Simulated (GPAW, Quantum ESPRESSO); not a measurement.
## Near-edge structure at the Ti L₃ edge of TiSe2 (P-3m1)

What does one-electron theory with a core hole give for the Ti L₃ edge of TiSe2 (P-3m1)?

Program: GPAW 26.7.0. Level of theory: X-ray absorption from dipole matrix elements to empty bands, plane-wave PAW PBE. Results are calculated unless marked as measured.

### 1. The structure

It takes space group P-3m1 (No. 164, trigonal). The conventional cell has a = 3.536 Å, b = 3.536 Å, c = 6.004 Å, α = 90.00°, β = 90.00°, γ = 120.00°. Nearest to Se lie 3 Ti at 2.55 Å. Ti has 6 Se at 2.55 Å nearest. Farther neighbours and most contacts between anions are not listed.

Coordinates:

```cif
data_structure
_symmetry_space_group_name_H-M 'P-3m1'
_symmetry_Int_Tables_number 164
_cell_length_a 3.5360
_cell_length_b 3.5360
_cell_length_c 6.0040
_cell_angle_alpha 90.000
_cell_angle_beta 90.000
_cell_angle_gamma 120.000
_cell_volume 65.01
loop_
_atom_site_label
_atom_site_type_symbol
_atom_site_symmetry_multiplicity
_atom_site_Wyckoff_symbol
_atom_site_fract_x
_atom_site_fract_y
_atom_site_fract_z
_atom_site_occupancy
Se1 Se 2 d 0.66667 0.33333 0.74480 1
Ti1 Ti 1 a 0.00000 0.00000 0.00000 1
```

### 2. Ground state of the crystal

A plain self-consistent run shows whether there is a gap, which decides the set-up of the core-hole run.

Contents of scf.py:

```python
import numpy as np
from ase import Atoms
from ase.parallel import parprint, paropen
from gpaw import GPAW, PW, FermiDirac, Mixer, MixerDif, setup_paths
from gpaw.test import gen
setup_paths.insert(0, '.')
gen('Ti', name='nch2p', xcname='PBE', corehole=(2, 1, 0), write_xml=True)
from gpaw.mpi import world
world.barrier()

atoms = Atoms('Se2Ti',
    cell=[[3.536, 0, 0],
     [-1.768, 3.06226583, 0],
     [0, 0, 6.004]],
    scaled_positions=[[0.66666667, 0.33333333, 0.7448],
     [0.33333333, 0.66666667, 0.2552],
     [0, 0, 0]],
    pbc=True)
atoms.calc = calc = GPAW(legacy_gpaw=True, mode=PW(500, force_complex_dtype=True), xc='PBE', setups={2: 'nch2p'},
    kpts={'size': (8, 8, 4), 'gamma': True}, occupations=FermiDirac(0.05),
    charge=0, mixer=Mixer(0.1, 5, 50), maxiter=150,
    convergence={'density': 0.0001, 'eigenstates': 1e-6}, txt='scf.txt')
energy = atoms.get_potential_energy() + calc.get_reference_energy()
ef = calc.get_fermi_level()
out = dict(energy=energy, fermi=ef, forces=atoms.get_forces().tolist())
parprint(f'all-electron energy {energy:.4f} eV, Fermi level {ef:.4f} eV')
ev = np.array([[calc.get_eigenvalues(k, s) for k in range(len(calc.get_ibz_k_points()))] for s in range(calc.get_number_of_spins())])
out['homo'], out['lumo'], out['counts'] = ev[ev < ef].max(), ev[ev > ef].min(), sorted(set((ev < ef).sum((0, 2)).tolist()))
out['filled'] = (ev[:, 0] < ef).sum(1).tolist()
import json
with paropen('out.json', 'w') as f:
    json.dump(out, f)
```

Command:

```bash
OMP_NUM_THREADS=1 mpirun -n 4 gpaw python scf.py
```

Numbers of over 12 decimals in the logs are rounded to 6 here.

The log of the run:

```text
Input parameters:
  convergence: {density: 0.0001,
                eigenstates: 1e-06}
  kpts: {gamma: True,
         size: (8, 8, 4)}
  maxiter: 150
  mixer: {backend: pulay,
          beta: 0.1,
          method: separate,
          nmaxold: 5,
          weight: 50}
  mode: {ecut: 500.0,
         force_complex_dtype: True,
         name: pw}
  occupations: {fixmagmom: False,
                name: fermi-dirac,
                width: 0.05}
  setups: {2: nch2p}
  xc: PBE

Initialize ...

[... PAW data sets ...]

Reference energy: -155431.079010  # eV

Spin-paired calculation

[... convergence settings ...]
Symmetries present (total): 8
  [... symmetry matrices ...]

256 k-points: 8 x 8 x 4 Monkhorst-Pack grid + [1/16,1/16,1/8]
50 k-points in the irreducible part of the Brillouin zone
       k-points in crystal coordinates                weights
   0:     0.00000000    0.00000000    0.00000000          1/256
   1:     0.00000000    0.00000000    0.25000000          2/256
   2:     0.00000000    0.00000000    0.50000000          1/256
   3:     0.12500000    0.00000000   -0.25000000          6/256
   4:     0.12500000    0.00000000    0.00000000          6/256
   5:     0.12500000    0.00000000    0.25000000          6/256
   6:     0.12500000    0.00000000    0.50000000          6/256
   7:     0.12500000    0.12500000    0.00000000          6/256
   8:     0.12500000    0.12500000    0.25000000          8/256
   9:     0.12500000    0.12500000    0.50000000          6/256
          ...
  49:     0.50000000    0.50000000    0.50000000          3/256

Wave functions: Plane wave expansion
  Cutoff energy: 500.000 eV
  Number of coefficients (min, max): 1633, 1672
  Pulay-stress correction: 0.000000 eV/Ang^3 (de/decut=0.000000)
  Using FFTW library
  Wavefunction extrapolation:
    Improved wavefunction reuse through dual PAW basis

Occupation numbers: Fermi-Dirac:
  width: 0.0500  # eV

Eigensolver
   Davidson(niter=2)

Densities:
  Coarse grid: 20*20*32 grid
  Fine grid: 40*40*64 grid
  Total Charge: 0.000000

Density mixing:
  Method: separate
  Backend: pulay
  Linear mixing parameter: 0.1
  old densities: 5
  Width of damping distribution: 1.1
  Damping of long wavelength oscillations: 50

[... Hamiltonian set-up ...]
Number of atoms: 3
Number of atomic orbitals: 21
Number of bands in calculation: 19
Number of valence electrons: 24
Bands to converge: occupied

... initialized

Initializing position-dependent things.

Density initialized from atomic densities
Creating initial wave functions:
  19 bands from LCAO basis set

            Se

         Se

       Ti

Atomic positions and initial magnetic moments

Positions:
   0 Se     1.768000    1.020755    4.471779    ( 0.0000,  0.0000,  0.0000)
   1 Se    -0.000000    2.041511    1.532221    ( 0.0000,  0.0000,  0.0000)
   2 Ti     0.000000    0.000000    0.000000    ( 0.0000,  0.0000,  0.0000)

Unit cell:
           periodic     x           y           z      points  spacing
  1. axis:    yes    3.536000    0.000000    0.000000    20     0.1531
  2. axis:    yes   -1.768000    3.062266    0.000000    20     0.1531
  3. axis:    yes    0.000000    0.000000    6.004000    32     0.1876

  Lengths:   3.536000   3.536000   6.004000
  Angles:   90.000000  90.000000 120.000000

Effective grid spacing dv^(1/3) = 0.1719

iter:   1   -17.327727
iter:   2   -17.127505   -1.99  -1.21
iter:   3   -17.017123   -2.45  -1.30
iter:   4   -16.963518   -2.15  -1.40
iter:   5   -17.026666   -2.16  -1.66
iter:   6   -16.975563   -2.40  -1.87
iter:   7   -16.975779   -3.71  -2.77
iter:   8   -16.975608c  -4.15  -2.82
iter:   9   -16.975384c  -4.87  -3.01
iter:  10   -16.975338c  -5.25  -3.40
iter:  11   -16.975327c  -6.36c -3.74
iter:  12   -16.975312c  -6.51c -3.83
iter:  13   -16.975314c  -7.35c -4.35c

Converged after 13 iterations.

Dipole moment: (-0.000000, 0.000000, -0.000000) |e|*Ang

Energy contributions relative to reference atoms: (reference = -155431.079010)

Kinetic:        +25.389765
Potential:      -26.303652
External:        +0.000000
XC:             -16.000710
Entropy (-ST):   -0.008232
Local:           -0.056602
SIC:             +0.000000
--------------------------
Free energy:    -16.979430
Extrapolated:   -16.975314

Showing only first 2 kpts
 Kpt  Band  Eigenvalues  Occupancy
  0    10      6.78816    0.00043
  0    11      6.80061    0.00034
  0    12      6.82564    0.00020
  0    13      6.82824    0.00019

  1    10      6.67399    0.00421
  1    11      6.70991    0.00206
  1    12      6.79676    0.00036
  1    13      6.82299    0.00021

Fermi level: 6.36595

No gap
No difference between direct/indirect transitions

Forces in eV/Ang:
  0 Se   -0.00000    0.01982   -0.10454
  1 Se   -0.00000   -0.01982    0.10454
  2 Ti    0.00000    0.00000    0.00000
Scalar-relativistic atomic PBE calculation for Ti (Titanium, Z=22)
Core hole in 2p state (2p occupation: 6.0)
600 radial gridpoints.
|------------------------------------------------|
|------------------------------------------------|
[... the atom generator's iteration count ...]

Energy contributions:
-------------------------
Kinetic:     +860.511654
XC:           -41.917692
Potential:  -1672.060769
-------------------------
Total:       -853.466807

state      eigenvalue         ekin         rmax
-----------------------------------------------
1s^2.0 :  -178.884102   236.117456        0.046
2s^2.0 :   -19.728922    40.906723        0.269
2p^6.0 :   -16.326572    39.665249        0.220
3s^2.0 :    -2.301366     8.380954        0.869
3p^6.0 :    -1.428160     7.112963        0.902
3d^2.0 :    -0.156485     3.683416        0.981
4s^2.0 :    -0.164137     0.832643        2.921
4p^0.0 :    -0.053893     0.437167        3.813
-----------------------------------------------
(units: Bohr and Hartree)

Generating PAW setup
Kinetic energy of the core from tauc = 796.397006
Cutoffs:
rc(s)=2.400
rc(p)=2.000
rc(d)=2.000
rc(vbar)=1.800
rc(comp)=2.300
rc(nct)=2.400

Kinetic energy of the core states: 792.039849
Charge: 0.0
Core electrons: 10.0
Valence electrons: 12.0
Pseudo-core charge: 0.000001
Shape function alpha=1.890
Pseudo-electron charge 6.356241
state    eigenvalue         norm
--------------------------------
3s(2) :    -2.301366     0.296262
4s(2) :    -0.164137     0.992018
3p(6) :    -1.428160     0.433832
4p(0) :    -0.053893     0.982293
3d(2) :    -0.156485     0.588344
*d    :     0.843515
--------------------------------

Diagonalizing with gridspacing h=0.050

state   all-electron     PAW
-------------------------------
3s:      -2.301366    -2.301666
3p:      -1.428160    -1.428851
3d:      -0.156485    -0.156983
*f:                    0.063889
-------------------------------
all-electron energy -155448.0543 eV, Fermi level 6.3660 eV
```

Wall time 9.3 s (4 MPI ranks of Arm Neoverse V1, shared host); peak memory 0.19 GiB.

The mesh shows no gap, so the system is treated as a metal and the core electron is put at the Fermi level (neutral cell).

### 3. Spectrum without a core hole, Ti atom 3

Without a hole the spectrum is the empty density of states of the right symmetry on the absorber, weighted by matrix elements. It needs only the small cell and serves as the baseline. The data set with a hole of occupation 0 only carries the core orbital.

The absorber has 6 Se at 2.55 Å (octahedral, site symmetry -3m).

Contents of xas.py:

```python
import numpy as np
from ase import Atoms
from ase.parallel import parprint, paropen
from gpaw import GPAW, PW, FermiDirac, Mixer, MixerDif, setup_paths
from gpaw.test import gen
setup_paths.insert(0, '.')
gen('Ti', name='nch2p', xcname='PBE', corehole=(2, 1, 0), write_xml=True)
from gpaw.mpi import world
world.barrier()

atoms = Atoms('Se2Ti',
    cell=[[3.536, 0, 0],
     [-1.768, 3.06226583, 0],
     [0, 0, 6.004]],
    scaled_positions=[[0.66666667, 0.33333333, 0.7448],
     [0.33333333, 0.66666667, 0.2552],
     [0, 0, 0]],
    pbc=True)
atoms.calc = calc = GPAW(legacy_gpaw=True, mode=PW(500, force_complex_dtype=True), xc='PBE', setups={2: 'nch2p'},
    kpts={'size': (11, 11, 6), 'gamma': True}, occupations=FermiDirac(0.1),
    charge=0, mixer=Mixer(0.1, 5, 50), maxiter=150,
    convergence={'density': 0.0001, 'eigenstates': 1e-6}, txt='scf.txt')
energy = atoms.get_potential_energy() + calc.get_reference_energy()
ef = calc.get_fermi_level()
out = dict(energy=energy, fermi=ef, forces=atoms.get_forces().tolist())
parprint(f'all-electron energy {energy:.4f} eV, Fermi level {ef:.4f} eV')
ev = np.array([[calc.get_eigenvalues(k, s) for k in range(len(calc.get_ibz_k_points()))] for s in range(calc.get_number_of_spins())])
out['homo'], out['lumo'], out['counts'] = ev[ev < ef].max(), ev[ev > ef].min(), sorted(set((ev < ef).sum((0, 2)).tolist()))
out['filled'] = (ev[:, 0] < ef).sum(1).tolist()

from ase.units import Ha
from gpaw.xas import dipole_matrix_elements
nb = int(calc.get_number_of_electrons() / 2) + 47
top, nb = nb, nb + 8 + nb // 12
nscf = calc.fixed_density(kpts={'size': (10, 10, 5), 'gamma': True}, nbands=nb,
    convergence={'bands': top, 'eigenstates': 5e-3}, maxiter=60, txt='nscf.txt')
cell = atoms.cell.array
ops = [cell.T @ U.T @ np.linalg.inv(cell.T) for U in nscf.wfs.kd.symmetry.op_scc]
E = np.arange(-25, 34, 0.1)
fwhm = np.interp(E, [4, 25], [0.9, 3.5])
Y, X, zero, highest = 0, 0, 1e9, 1e9
for spin in range(nscf.get_number_of_spins()):
    wfs = nscf.wfs
    mine = wfs.bd.get_slice()  # this rank's bands
    A = dipole_matrix_elements(wfs.setups[2])
    eps = np.zeros((wfs.kd.nibzkpts, nb))
    d = np.zeros((3, A.shape[1], wfs.kd.nibzkpts, nb), complex)
    for kpt in wfs.kpt_u:
        if kpt.s == spin and 2 in kpt.P_ani:
            eps[kpt.k, mine] = kpt.eps_n * Ha
            d[:, :, kpt.k, mine] = (kpt.weight * wfs.nspins / 2) ** 0.5 * np.inner(A, kpt.P_ani[2])
    world.sum(eps)
    world.sum(d)
    T = np.einsum('amkn,bmkn->abkn', d, d.conj()).real
    T = sum(np.einsum('ai,ijkn,bj->abkn', R, T, R) for R in ops) / len(ops)
    empty = eps > ef
    zero, highest = min(zero, eps[empty].min()), min(highest, eps[:, top - 1].min())
    lines = [(eps, T, empty)] if spin == 0 else lines + [(eps, T, empty)]
for eps, T, empty in lines:
    f = np.einsum('aakn->akn', T).reshape(3, -1)
    x = eps.ravel() - zero
    w = np.interp(x, E, fwhm) / 2.35482
    g = np.exp(-0.5 * ((E[:, None] - x) / w) ** 2) / (w * (2 * np.pi) ** 0.5)
    Y = Y + (f * empty.ravel()) @ g.T
    X = X + (f * ~empty.ravel()) @ g.T
out.update(E=E.round(2).tolist(), xas=Y.tolist(), xes=X.tolist(), zero=zero, valid=highest - zero, nk=len(eps), nb=nb)
for i in range(0, len(E), 10):
    parprint(f'{E[i]:7.2f}', *(f'{v:10.3e}' for v in Y[:, i]))
import json
with paropen('out.json', 'w') as f:
    json.dump(out, f)
```

Command:

```bash
OMP_NUM_THREADS=1 mpirun -n 4 gpaw python xas.py
```

The log of the run:

```text
Input parameters:
  convergence: {density: 0.0001,
                eigenstates: 1e-06}
  kpts: {gamma: True,
         size: (11, 11, 6)}
  maxiter: 150
  mixer: {backend: pulay,
          beta: 0.1,
          method: separate,
          nmaxold: 5,
          weight: 50}
  mode: {ecut: 500.0,
         force_complex_dtype: True,
         name: pw}
  occupations: {fixmagmom: False,
                name: fermi-dirac,
[...]
*d    :     0.843515
--------------------------------

Diagonalizing with gridspacing h=0.050

state   all-electron     PAW
-------------------------------
3s:      -2.301366    -2.301666
3p:      -1.428160    -1.428851
3d:      -0.156485    -0.156983
*f:                    0.063889
-------------------------------
all-electron energy -155448.0586 eV, Fermi level 6.3128 eV
[...]
32.00  2.790e-04  2.894e-04  2.557e-04
  33.00  2.796e-04  2.901e-04  2.576e-04
[key lines of the parts left out:]
Converged after 14 iterations.
Dipole moment: (-0.000000, 0.000000, -0.000000) |e|*Ang
Free energy:    -16.993556
Fermi level: 6.31285
```

Wall time 38 s (4 MPI ranks); peak memory 0.32 GiB.

The Ti L₃ spectrum, Ti atom 3, no core hole (energy from the lowest empty level; intensity scaled to a mean of 1 over the first 20 eV; polarised curves are means over the symmetry-equivalent atoms):

```csv
E (eV),isotropic,ε ⊥ c,ε ∥ c
-2.0,0.00,0.00,0.00
-1.0,0.01,0.01,0.01
0.0,1.14,1.03,1.35
1.0,4.71,5.09,3.94
2.0,3.30,3.22,3.48
3.0,4.06,3.81,4.56
4.0,1.06,1.02,1.14
5.0,0.02,0.02,0.02
6.0,0.14,0.15,0.11
7.0,0.33,0.36,0.28
8.0,0.48,0.52,0.42
9.0,0.64,0.67,0.58
10.0,0.50,0.48,0.54
11.0,0.45,0.43,0.49
12.0,0.44,0.43,0.45
13.0,0.35,0.36,0.33
14.0,0.30,0.31,0.27
15.0,0.31,0.31,0.31
16.0,0.35,0.34,0.37
17.0,0.37,0.37,0.38
18.0,0.36,0.37,0.36
19.0,0.36,0.37,0.35
20.0,0.37,0.37,0.37
21.0,0.36,0.35,0.36
22.0,0.33,0.33,0.34
23.0,0.32,0.32,0.33
24.0,0.32,0.32,0.33
25.0,0.33,0.33,0.33
26.0,0.34,0.34,0.34
27.0,0.35,0.34,0.35
28.0,0.35,0.34,0.35
29.0,0.35,0.35,0.35
30.0,0.35,0.35,0.34
31.0,0.35,0.36,0.34
32.0,0.36,0.37,0.33
```

Main maxima below 30 eV (height): 1.4 eV (6.19), 3.1 eV (4.11) and 9.0 eV (0.64). At an L edge the dipole rule selects empty d (and weakly s) states on the absorber, and the strong line at the onset measures the empty part of its d band. 2p–3d multiplets, which reshape such L edges, aren't in a one-electron spectrum.

The same matrix elements for filled bands give the Ti L₃ emission of Ti atom 3 (ground-state approximation; energy from the lowest empty level, largest value 1):

```csv
E (eV),emission
-24.00,0.00
-23.25,0.00
-22.50,0.00
-21.75,0.00
-21.00,0.00
-20.25,0.00
-19.50,0.00
-18.75,0.00
-18.00,0.00
-17.25,0.00
-16.50,0.00
-15.75,0.00
-15.00,0.00
-14.25,0.00
-13.50,0.01
-12.75,0.02
-12.00,0.02
-11.25,0.00
-10.50,0.00
-9.75,0.00
-9.00,0.00
-8.25,0.00
-7.50,0.00
-6.75,0.00
-6.00,0.00
-5.25,0.05
-4.50,0.18
-3.75,0.21
-3.00,0.56
-2.25,0.95
-1.50,0.42
-0.75,0.25
0.00,0.11
0.75,0.01
1.50,0.00
2.25,0.00
3.00,0.00
```

Emission maxima: -2.4 eV (1.00).

### 4. Reference energy of the supercell

The photon energy needs a difference of total energies, so the cell and mesh of the coming hole run are first run without a hole.

Edit scf.py of step 2 so:

```diff
@@ -10,12 +10,18 @@
 
-atoms = Atoms('Se2Ti',
-    cell=[[3.536, 0, 0],
-     [-1.768, 3.06226583, 0],
-     [0, 0, 6.004]],
-    scaled_positions=[[0.66666667, 0.33333333, 0.7448],
-     [0.33333333, 0.66666667, 0.2552],
-     [0, 0, 0]],
+atoms = Atoms('Se6Ti3',
+    cell=[[0, 0, -6.004],
+     [5.304, -3.06226583, 0],
+     [-5.304, -3.06226583, 0]],
+    scaled_positions=[[0.2552, 0, 0.66666667],
+     [0.2552, 0.66666667, 0],
+     [0.2552, 0.33333333, 0.33333333],
+     [0.7448, 0.66666667, 0.66666667],
+     [0.7448, 0.33333333, 0],
+     [0.7448, 0, 0.33333333],
+     [0, 0, 0],
+     [0, 0.66666667, 0.33333333],
+     [0, 0.33333333, 0.66666667]],
     pbc=True)
-atoms.calc = calc = GPAW(legacy_gpaw=True, mode=PW(500, force_complex_dtype=True), xc='PBE', setups={2: 'nch2p'},
-    kpts={'size': (8, 8, 4), 'gamma': True}, occupations=FermiDirac(0.05),
+atoms.calc = calc = GPAW(legacy_gpaw=True, mode=PW(500, force_complex_dtype=True), xc='PBE', setups={6: 'nch2p'},
+    kpts={'size': (4, 5, 5), 'gamma': True}, occupations=FermiDirac(0.1),
     charge=0, mixer=Mixer(0.1, 5, 50), maxiter=150,
```

Command:

```bash
OMP_NUM_THREADS=1 mpirun -n 4 gpaw python scf.py
```

The log of the run:

```text
Input parameters:
  convergence: {density: 0.0001,
                eigenstates: 1e-06}
  kpts: {gamma: True,
         size: (4, 5, 5)}
  maxiter: 150
  mixer: {backend: pulay,
          beta: 0.1,
          method: separate,
          nmaxold: 5,
          weight: 50}
  mode: {ecut: 500.0,
         force_complex_dtype: True,
         name: pw}
  occupations: {fixmagmom: False,
                name: fermi-dirac,
[...]
4s(2) :    -0.164137     0.992018
3p(6) :    -1.428160     0.433832
4p(0) :    -0.053893     0.982293
3d(2) :    -0.156485     0.588344
*d    :     0.843515
--------------------------------

Diagonalizing with gridspacing h=0.050

state   all-electron     PAW
-------------------------------
3s:      -2.301366    -2.301666
3p:      -1.428160    -1.428851
3d:      -0.156485    -0.156983
*f:                    0.063889
-------------------------------
all-electron energy -466344.1525 eV, Fermi level 6.3374 eV
[key lines of the parts left out:]
Converged after 15 iterations.
Dipole moment: (-0.000000, 0.000000, 0.000000) |e|*Ang
Free energy:    -50.956428
Fermi level: 6.33741
```

It took 44 s on 4 MPI ranks; peak memory 0.29 GiB.

Reference energy: -466344.153 eV with the cores included.

(Continued in part 2 of 2.)

[Banner, clock and machine lines of the logs are left out without a mark of their own.]

[Logs are printed without paths, hosts, clocks, repeated set-up lines and the standing remarks that a program may print on its own settings, such as how far it seeks lower states.]

[Hosts, paths, dates, database ids (printed as entryN), source tags and the programs' standing remarks are cut or masked in the printed files.]

[Lists of maxima count a maximum above −3 eV only where it reaches 4 % of the highest in the window and stands out from its surroundings by 2 % of it (1.5 % where it reaches 55 %); shoulders and weaker maxima are passed over, and of the rest the first, up to two pre-edge ones and the few strongest are named.]

[This study's Quantum ESPRESSO runs used version 7.5.]
